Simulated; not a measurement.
# Band gap of SnS2 (P-3m1) from density functionals to GW, part 2 of 2

What gap does each level of theory give for SnS2 (P-3m1), and in what time?

Density functionals, hybrids and G0W0, plane waves, PAW. Known limits of the many-body steps: finite bands, screening cutoff and k mesh; no spin-orbit coupling in G0W0.

So far. Step 6 (HSE06 on the 6×6×4 mesh): Over mesh and listed points the gap is 2.243 eV, from k = (0.067, 0.067, 0.000) to k = (0.500, 0.000, 0.350). The least direct gap found is 2.729 eV, at k = (0.000, 0.417, 0.250). On the 6×6×4 mesh alone the same run gives 2.321 eV, so that mesh misses an edge of HSE06: 2.321 − 2.243 = +0.078 eV. HSE06 against PBE: 2.243 − 1.382 = +0.861 eV. The runs also differ in mesh (12×12×4 and 6×6×4), so how much of this comes from the functional alone is not known.

In doubt: masses and optical values from hybrid runs of this build are listed as unsure (steps 10, 11), which bears on the screening that GW takes from such a start.

## 8. DDH-PBE0 on the 6×6×4 mesh

The input asks for a share of exact exchange of one over the crystal's ε∞, which the program works out first.

This step: DFT, dielectric-dependent PBE0 (fraction 1/eps_inf of PBE), plane waves, PAW.

input.yaml

```yaml
crystal:
  lattice:
    - [3.6456, 0.0, 0.0]
    - [-1.8228, 3.157182, 0.0]
    - [0.0, 0.0, 5.8934]
  atoms:
    - { symbol: Sn, position: [0.0, 0.0, 0.0] }
    - { symbol: S, position: [0.3333333333, 0.6666666667, 0.252241485] }
    - { symbol: S, position: [0.6666666667, 0.3333333333, 0.747758515] }
  host: atoms
kpoints:
  mp_grid: { grid: [6, 6, 4] }
  band_path:
    path:
      - [0.0, 0.0, 0.0]
      - [0.50000001, -2.0e-08, 0.0]
      - [0.33333334, 0.33333331, 0.0]
      - [0.0, 0.0, 0.5]
      - [0.50000001, -2.0e-08, 0.5]
      - [0.33333334, 0.33333331, 0.5]
      - [0.066666668, 0.066666662, 0.0]
      - [0.50000001, -2.0e-08, 0.35]
      - [0.0, 0.4166666667, 0.25]
    npoints: 1
hamiltonian:
  xc:
    exchange: pbe
    correlation: pbe
    exx: { coeff: inverse_dielectric }
scf:
  occupations: { method: fixed }
  n_extra_bands: 5
output:
  eigenvalues: true
```

On the command line:

```sh
$ dft run input.yaml --threads 3 --pin off --max-ram 92160MiB --backend cuda --events-out ev --progress --plain --runs-dir out --devices 1 --max-vram 13GiB
```

Numbers of over 12 decimals in the logs are rounded to 6 here.

Output:

```text
[...]
the fraction of exact exchange is that of a crystal of Sn1S2
GPUs: using 1 of 1 available (devices: 1).
[...]
a weight of exact exchange comes from the crystal, and the text's number only plans the run
Solving k-mesh 6×6×4 for the fraction of exact exchange
[...]
Fermi energy:    6.016604 eV
[...]
--- Band table (eV; the first three rows and the last of 24) ---
  k-point 0: bands = [... 9 lower, 5.4342, 5.7227, 5.7227, 6.0166, 8.7627, 10.5722, 12.4330, 12.4330, ... 1 higher]
  k-point 1: bands = [... 9 lower, 5.3743, 5.3743, 5.8077, 5.8077, 9.4900, 10.6150, 12.2880, 12.2880, ... 1 higher]
  k-point 2: bands = [... 9 lower, 5.3321, 5.3321, 5.8756, 5.8756, 10.0144, 10.6438, 12.1525, 12.1525, ... 1 higher]
  k-point 23: bands = [... 9 lower, 1.7788, 2.2983, 5.6753, 5.6753, 9.9253, 12.2097, 12.2097, 14.0593, ... 1 higher]
[key lines of the parts left out:]
Free energy (F): -7831.870818 eV
```

Elapsed: 45 s, on 1 × NVIDIA H100 80GB HBM3 (shared by 6 runs) with 3 threads of AMD EPYC 7R13 (Zen 3), shared host; peak memory 2 GiB.

This step gave:

| Property | Result |
| --- | --- |
| gap | 2.157 eV |
| valence top at | k = (0.067, 0.067, 0.000) |
| conduction bottom at | k = (0.500, 0.000, 0.350) |
| least direct gap | 2.657 eV |
| exact-exchange fraction | 0.1277 |

Over mesh and listed points the gap is 2.157 eV, from k = (0.067, 0.067, 0.000) to k = (0.500, 0.000, 0.350). The least direct gap found is 2.657 eV, at k = (0.000, 0.417, 0.250). On the 6×6×4 mesh alone the same run gives 2.236 eV, so that mesh misses an edge of DDH-PBE0: 2.236 − 2.157 = +0.079 eV. DDH-PBE0 against PBE0: 2.157 − 2.936 = −0.779 eV, with the same mesh, files and cutoff, and both edges at the same k points.

## 9. G0W0@PBE, 6×6×4 mesh, 435 empty bands, screening to 200 eV

G0W0 replaces the xc potential by a self-energy built once from the orbitals of the start. Levels are corrected in the window of bands that the input names, at points of the mesh.

This step: G0W0 on PBE, plane waves, PAW.

input.yaml

```yaml
crystal:
  lattice:
    - [3.6456, 0.0, 0.0]
    - [-1.8228, 3.157182, 0.0]
    - [0.0, 0.0, 5.8934]
  atoms:
    - { symbol: Sn, position: [0.0, 0.0, 0.0] }
    - { symbol: S, position: [0.3333333333, 0.6666666667, 0.252241485] }
    - { symbol: S, position: [0.6666666667, 0.3333333333, 0.747758515] }
kpoints:
  mp_grid: { grid: [6, 6, 4] }
hamiltonian:
  xc: pbe
scf:
  occupations: { method: fixed }
gw:
  n_empty_bands: 435
  ecut_chi: 200.0
  qp_bands: [v2, c2]
  qp_kpoints: band_edges
  screening: { model: contour_deformation }
```

Output:

```text
GPUs: using 1 of 1 available (devices: 1).
[...]
GPU FFT provider: cuFFT
GPU libraries: cuBLAS 13.8.2, cuFFT 12.4.0, cuSOLVER 12.3.4
Crystal: 3 atoms, lattice volume = 67.832 Å³
Basis set: ecut = 420 eV, 1315 PW (Γ)
Bands: 17, of which v1, the nominal top of the filled ones, is band 13 counted from 1 (12 counted from 0)
Symmetry: 12 space group operations
[...]
k-points: 24 of 144
[...]
1    15     10.2753    -7.9555    -4.2953   -12.3630  0.7884    10.3878    10.3875  root
[...]
23    12      6.1881   -18.2315     1.9668   -15.5682  0.7301     5.4801     5.4917  root
    23    13      6.1881   -18.2315     1.9668   -15.5682  0.7301     5.4801     5.4917  root
    23    14      9.5320   -11.8486    -4.2206   -16.2970  0.7395     9.7614     9.7599  root
    23    15     11.8056    -7.6780    -4.5343   -12.3767  0.7833    11.9703    11.9700  root
[key lines of the parts left out:]
SCF converged after 7 iterations
Free energy (F): -7829.408598 eV
Fermi energy:    6.525450 eV
```

Elapsed: 60 s, on 1 × NVIDIA H100 80GB HBM3 (shared by 6 runs) with 3 threads; peak memory 2.1 GiB; 94 s of CPU time.

This step gave:

| Quantity | Value |
| --- | --- |
| bands summed | 448 |
| RPA ε∞ on this mesh (eigenvalues) | 6.072, 8.590, 8.590 |
| plane waves in the screening matrix | 415 |
| G0W0 gap over the corrected points | 2.251 eV |
| k of the valence top | 0, 0, 0 |
| k of the conduction bottom | 0, -0.5, 0.25 |
| starting gap on the mesh | 1.453 eV |
| Z at the valence top | 0.7337 |
| Z at the conduction bottom | 0.7717 |
| least direct G0W0 gap over the corrected points | 2.650 eV |

Over 21 of 24 irreducible mesh points the G0W0 gap is 2.251 eV, from k = Γ to k = (0.000, -0.500, 0.250). The PBE gap of this run on the mesh is 1.453 eV. The two states that bound the G0W0 gap lie that far apart at the start, so the correction of the gap is 2.251 − 1.453 = +0.798 eV.

## 10. G0W0@HSE06, 6×6×4 mesh, 202 empty bands, screening to 120 eV

This step: G0W0 on HSE06, plane waves, PAW.

input.yaml: that of step 9 with these lines changed.

```diff
@@ -12,3 +12,3 @@
 hamiltonian:
-  xc: pbe
+  xc: hse06
 scf:
@@ -16,4 +16,4 @@
 gw:
-  n_empty_bands: 435
-  ecut_chi: 200.0
+  n_empty_bands: 202
+  ecut_chi: 120
   qp_bands: [v2, c2]
```

Output:

```text
GPUs: using 1 of 1 available (devices: 1).
[...]
GPU FFT provider: cuFFT
GPU libraries: cuBLAS 13.8.2, cuFFT 12.4.0, cuSOLVER 12.3.4
Crystal: 3 atoms, lattice volume = 67.832 Å³
Basis set: ecut = 420 eV, 1315 PW (Γ)
Bands: 17, of which v1, the nominal top of the filled ones, is band 13 counted from 1 (12 counted from 0)
Symmetry: 12 space group operations
[...]
k-points: 24 of 144
[...]
1    14      9.5011   -11.7930    -3.6238   -15.6055  0.8007     9.6902     9.6899  root
     1    15     10.6156    -7.7363    -4.0078   -11.8296  0.8152    10.7013    10.7012  root
[...]
23    12      5.5426   -18.2651     1.9526   -16.1512  0.7671     5.3810     5.3813  root
    23    13      5.5426   -18.2651     1.9526   -16.1512  0.7671     5.3810     5.3813  root
    23    14      9.9386   -11.5529    -3.8876   -15.7048  0.7789    10.2039    10.2029  root
    23    15     12.2495    -7.4250    -4.1920   -11.6911  0.7983    12.3235    12.3235  root
[key lines of the parts left out:]
Free energy (F): -7834.637971 eV
Fermi energy:    5.883927 eV
```

Wall time 56 s (1 × NVIDIA H100 80GB HBM3 (shared by 6 runs) with 3 threads); peak memory 1.6 GiB.

This step gave:

| Quantity | Value |
| --- | --- |
| bands summed | 215 |
| RPA ε∞ on this mesh (eigenvalues) | 4.692, 6.546, 6.546 |
| plane waves in the screening matrix | 197 |
| G0W0 gap over the corrected points | 2.672 eV |
| k of the valence top | 0, 0, 0 |
| k of the conduction bottom | 0, -0.5, 0.25 |
| starting gap on the mesh | 2.321 eV |
| Z at the valence top | 0.7689 |
| Z at the conduction bottom | 0.8041 |
| least direct G0W0 gap over the corrected points | 3.081 eV |

Over 21 of 24 irreducible mesh points the G0W0 gap is 2.672 eV, from k = Γ to k = (0.000, -0.500, 0.250). The HSE06 gap of this run on the mesh is 2.321 eV. The two states that bound the G0W0 gap lie that far apart at the start, so the correction of the gap is 2.672 − 2.321 = +0.351 eV. G0W0@HSE06 against G0W0@PBE with 215 bands (a further run, in the table below): 2.672 − 2.252 = +0.420 eV, with the same mesh, files and cutoffs, and both edges at the same k points.

## 11. G0W0@PBE0, 6×6×4 mesh, 202 empty bands, screening to 120 eV

This step: G0W0 on PBE0, plane waves, PAW.

input.yaml: that of step 10 with these lines changed.

```diff
@@ -12,3 +12,3 @@
 hamiltonian:
-  xc: hse06
+  xc: pbe0
 scf:
```

Output:

```text
GPUs: using 1 of 1 available (devices: 1).
[...]
GPU FFT provider: cuFFT
GPU libraries: cuBLAS 13.8.2, cuFFT 12.4.0, cuSOLVER 12.3.4
Crystal: 3 atoms, lattice volume = 67.832 Å³
Basis set: ecut = 420 eV, 1315 PW (Γ)
Bands: 17, of which v1, the nominal top of the filled ones, is band 13 counted from 1 (12 counted from 0)
Symmetry: 12 space group operations
[...]
k-points: 24 of 144
[...]
1    14      9.8221   -11.7542    -3.5611   -15.2676  0.8145     9.7744     9.7743  root
     1    15     10.9495    -7.7286    -3.9142   -11.4926  0.8272    10.7996    10.7994  root
[...]
23    12      5.1714   -18.2769     1.8490   -16.5275  0.7837     5.2709     5.2710  root
    23    13      5.1714   -18.2769     1.8490   -16.5275  0.7837     5.2709     5.2710  root
    23    14     10.3149   -11.5401    -3.7854   -15.3210  0.7962    10.3104    10.3104  root
    23    15     12.6011    -7.4071    -4.0755   -11.3230  0.8112    12.4417    12.4415  root
[key lines of the parts left out:]
Free energy (F): -7834.275298 eV
Fermi energy:    5.514822 eV
```

Elapsed: 44 s, on 1 × NVIDIA H100 80GB HBM3 (shared by 6 runs) with 3 threads; peak memory 1.6 GiB; 49 s of CPU time.

This step gave:

| Quantity | Value |
| --- | --- |
| bands summed | 215 |
| RPA ε∞ on this mesh (eigenvalues) | 4.294, 5.883, 5.883 |
| plane waves in the screening matrix | 197 |
| G0W0 gap over the corrected points | 2.852 eV |
| k of the valence top | 0, 0.1667, -0.25 |
| k of the conduction bottom | 0, -0.5, 0.25 |
| starting gap on the mesh | 3.020 eV |
| Z at the valence top | 0.7882 |
| Z at the conduction bottom | 0.8180 |
| least direct G0W0 gap over the corrected points | 3.261 eV |

Over 21 of 24 irreducible mesh points the G0W0 gap is 2.852 eV, from k = (0.000, 0.167, -0.250) to k = (0.000, -0.500, 0.250). The PBE0 gap of this run on the mesh is 3.020 eV. Other states bound it: the two that bound the G0W0 gap lie 3.035 eV apart in PBE0, so state for state the correction is 2.852 − 3.035 = −0.183 eV, while gap against gap it is 2.852 − 3.020 = −0.168 eV. G0W0@PBE0 against G0W0@HSE06 with 215 bands: 2.852 − 2.672 = +0.180 eV. Mesh, set of files and cutoffs are the same, but the valence top lies at another k point, so this need not be the shift of one pair of states. The program's warnings for this run: coarse exchange mesh.

## 12. All levels together

Each gap is the least one over the points named; times are wall times on shared hosts, not benchmarks. A G0W0 time includes the run's own self-consistent start. Runs with listed points see these and the mesh alone, so an edge that moves elsewhere is missed. Rows marked * are further runs, not shown as steps, whose inputs differ from the G0W0 step on the same start in the columns given; solver thresholds can differ too.

| level | mesh | files, cutoff | bands summed, screening | points | gap (eV) | valence top | conduction bottom | least direct gap (eV) | time |
| --- | --- | --- | --- | --- | --- | --- | --- | --- | --- |
| LDA | 12×12×4 | soft_2 PAW, 420 eV | - | mesh and listed points | 1.193 | (0.067, 0.067, 0.000) | (0.500, 0.000, 0.350) | 1.683 | 5.5 s |
| PBEsol | 12×12×4 | soft_2 PAW, 420 eV | - | mesh and listed points | 1.290 | (0.067, 0.067, 0.000) | (0.500, 0.000, 0.350) | 1.801 | 4.3 s |
| PBE | 12×12×4 | soft_2 PAW, 420 eV | - | mesh and path | 1.382 | (0.067, 0.067, 0.000) | (0.500, 0.000, 0.350) | 1.885 | 8.5 s |
| PBE+SOC | 12×12×4 | soft_2 PAW, 420 eV | - | mesh and listed points | 1.382 | (0.067, 0.067, 0.000) | (0.500, 0.000, 0.350) | 1.887 | 14 s |
| HSE06 | 6×6×4 | soft_2 PAW, 420 eV | - | mesh and listed points | 2.243 | (0.067, 0.067, 0.000) | (0.500, 0.000, 0.350) | 2.729 | 35 s |
| PBE0 | 6×6×4 | soft_2 PAW, 420 eV | - | mesh and listed points | 2.936 | (0.067, 0.067, 0.000) | (0.500, 0.000, 0.350) | 3.429 | 21 s |
| DDH-PBE0 | 6×6×4 | soft_2 PAW, 420 eV | - | mesh and listed points | 2.157 | (0.067, 0.067, 0.000) | (0.500, 0.000, 0.350) | 2.657 | 45 s |
| G0W0@PBE* | 6×6×4 | soft_2 PAW, 420 eV | 84, 60 eV | 21 of 24 irreducible mesh points | 2.215 | Γ | (0.000, -0.500, 0.250) | 2.662 | 21 s |
| G0W0@PBE* | 6×6×4 | soft_2 PAW, 420 eV | 215, 120 eV | 21 of 24 irreducible mesh points | 2.252 | Γ | (0.000, -0.500, 0.250) | 2.663 | 32 s |
| G0W0@PBE | 6×6×4 | soft_2 PAW, 420 eV | 448, 200 eV | 21 of 24 irreducible mesh points | 2.251 | Γ | (0.000, -0.500, 0.250) | 2.650 | 60 s |
| G0W0@PBE* | 6×6×2 | soft_2 PAW, 420 eV | 215, 120 eV | 12 of 14 irreducible mesh points | 2.280 | Γ | (0.000, -0.500, -0.500) | 2.757 | 12 s |
| G0W0@HSE06 | 6×6×4 | soft_2 PAW, 420 eV | 215, 120 eV | 21 of 24 irreducible mesh points | 2.672 | Γ | (0.000, -0.500, 0.250) | 3.081 | 56 s |
| G0W0@PBE0 | 6×6×4 | soft_2 PAW, 420 eV | 215, 120 eV | 21 of 24 irreducible mesh points | 2.852 | (0.000, 0.167, -0.250) | (0.000, -0.500, 0.250) | 3.261 | 44 s |

## 13. Summary of results

```yaml
lda_over_mesh_and_listed_points: 1.193 eV
pbesol_over_mesh_and_listed_points: 1.290 eV
pbe_over_mesh_and_path: 1.382 eV
pbe_soc_over_mesh_and_listed_points: 1.382 eV
hse06_over_mesh_and_listed_points: 2.243 eV
pbe0_over_mesh_and_listed_points: 2.936 eV
ddh_pbe0_over_mesh_and_listed_points: 2.157 eV
g0w0_pbe_448_bands_6x6x4_over_21_of_24_irreducible_mesh_points: 2.251 eV
g0w0_hse06_over_21_of_24_irreducible_mesh_points: 2.672 eV
g0w0_pbe0_over_21_of_24_irreducible_mesh_points: 2.852 eV
known_limits: finite bands, screening cutoff and k mesh; no spin-orbit coupling in G0W0
```

What this shows: The rows run from 1.193 eV (LDA) to 2.936 eV (PBE0). They differ in mesh, bands and screening cutoff of G0W0 and the points over which the gap was sought as well as in level, so only pairs that share these are like for like. PBEsol against LDA: 1.290 − 1.193 = +0.097 eV, with the same mesh, files and cutoff, and both edges at the same k points. PBE against PBEsol: 1.382 − 1.290 = +0.092 eV, with the same mesh, files and cutoff, and both edges at the same k points. PBE+SOC against PBE: 1.382 − 1.382 = +0.000 eV, with the same mesh, set of files (read in its fully relativistic form for the spin-orbit run) and cutoff, and both edges at the same k points. The spin-orbit run sees mesh and listed points alone, so its gap is an upper bound: the coupling can move an edge off these points, and the change over the zone, its sign included where it is small, is not known. PBE0 against HSE06: 2.936 − 2.243 = +0.693 eV, with the same mesh, files and cutoff, and both edges at the same k points. DDH-PBE0 against PBE0: 2.157 − 2.936 = −0.779 eV, with the same mesh, files and cutoff, and both edges at the same k points. G0W0@HSE06 against G0W0@PBE with 215 bands: 2.672 − 2.252 = +0.420 eV, with the same mesh, files and cutoffs, and both edges at the same k points. The dielectric-dependent hybrid took 0.128 of exact exchange, against 0.25 in PBE0. G0W0@PBE (448 bands, 6×6×4) moves the gap of its own start on the mesh by 2.251 − 1.453 = +0.798 eV, between the same two levels. Over mesh and path, PBE puts the valence top at k = (0.067, 0.067, 0.000) and conduction bottom at k = (0.500, 0.000, 0.350), where no G0W0 correction was computed. The G0W0 gap over the whole zone is therefore not known from this run; at its settings it can only be equal to or under the 2.251 eV found, and no correction is carried over from another point. For the start itself the gap is 1.382 eV over mesh and path and 1.453 eV on the mesh of the G0W0 run, in runs that differ in mesh (12×12×4 and 6×6×4). G0W0@HSE06 moves the gap of its own start on the mesh by 2.672 − 2.321 = +0.351 eV, between the same two levels. Over mesh and listed points, HSE06 puts the valence top at k = (0.067, 0.067, 0.000) and conduction bottom at k = (0.500, 0.000, 0.350), where no G0W0 correction was computed. The G0W0 gap over the whole zone is therefore not known from this run; at its settings it can only be equal to or under the 2.672 eV found, and no correction is carried over from another point. For the start itself the gap is 2.243 eV over mesh and listed points and 2.321 eV on the mesh of the G0W0 run. G0W0@PBE0 moves the gap of its own start on the mesh by 2.852 − 3.020 = −0.168 eV, with other states at the edges (they lie 3.035 eV apart at the start). Over mesh and listed points, PBE0 puts the valence top at k = (0.067, 0.067, 0.000) and conduction bottom at k = (0.500, 0.000, 0.350), where no G0W0 correction was computed. The G0W0 gap over the whole zone is therefore not known from this run; at its settings it can only be equal to or under the 2.852 eV found, and no correction is carried over from another point. For the start itself the gap is 2.936 eV over mesh and listed points and 3.020 eV on the mesh of the G0W0 run. What spin-orbit coupling does to the G0W0 levels was not computed, so no sum with the G0W0 gap is formed. For G0W0@PBE: from 84 bands and 60 eV to 448 bands and 200 eV the gap moves by 2.251 − 2.215 = +0.036 eV (rung by rung 2.215, 2.252, 2.251 eV); bands and screening cutoff rise together, so their parts are not told apart. The gap turns back along the series (2.215, 2.252, 2.251 eV), so no line is drawn and the limit is not known. The other G0W0 rows are shown at one basis each (215 bands), so their distance from the limit is not known here. With the 6×6×2 mesh in place of the 6×6×4 mesh and all else as in the G0W0@PBE row with 215 bands, the gap differs by 2.280 − 2.252 = +0.028 eV, and that of the start by 1.469 − 1.453 = +0.016 eV; an edge lies at another k point, so this need not be the shift of one pair of states. For G0W0@PBE0: the program's warnings for this run: coarse exchange mesh. The G0W0 runs are scalar-relativistic. G0W0@PBE runs of this series with other atomic data on the same mesh, not shown as steps, give 2.259 eV (hard PAW, 640 eV, 219 bands, screening to 120 eV; the table's row with the same empty bands and screening cutoff has 2.252 eV); where bands and cutoffs differ too, the part of the files is not isolated.

[Paths, hosts, dates, memory and timing lines, banners, echoed tables and standing remarks are left out of the program output.]

[Logs are printed without paths, hosts, clocks, repeated set-up lines and the standing remarks that a program may print on its own settings, such as how far it seeks lower states.]

[Runs of the session that timed out or met a known fault of the program may be left out.]

[Cells called generated may have been cut or substituted from an entry of the Crystallography Open Database or the Materials Project.]

[Hosts, paths, dates, database ids (printed as entryN), source tags and the programs' standing remarks are cut or masked in the printed files.]

[Where an RPA ε∞ is given, it is that of the G0W0 mesh and is not shown converged in it. Names of k-points follow the symmetry that the program found, which can be lower than the space group named. Band edges on a path are those of the sampled points; other points can move an edge, and change direct to indirect where valleys lie close.]

[Hybrid gaps are those of their k-mesh and are not shown converged in it.]
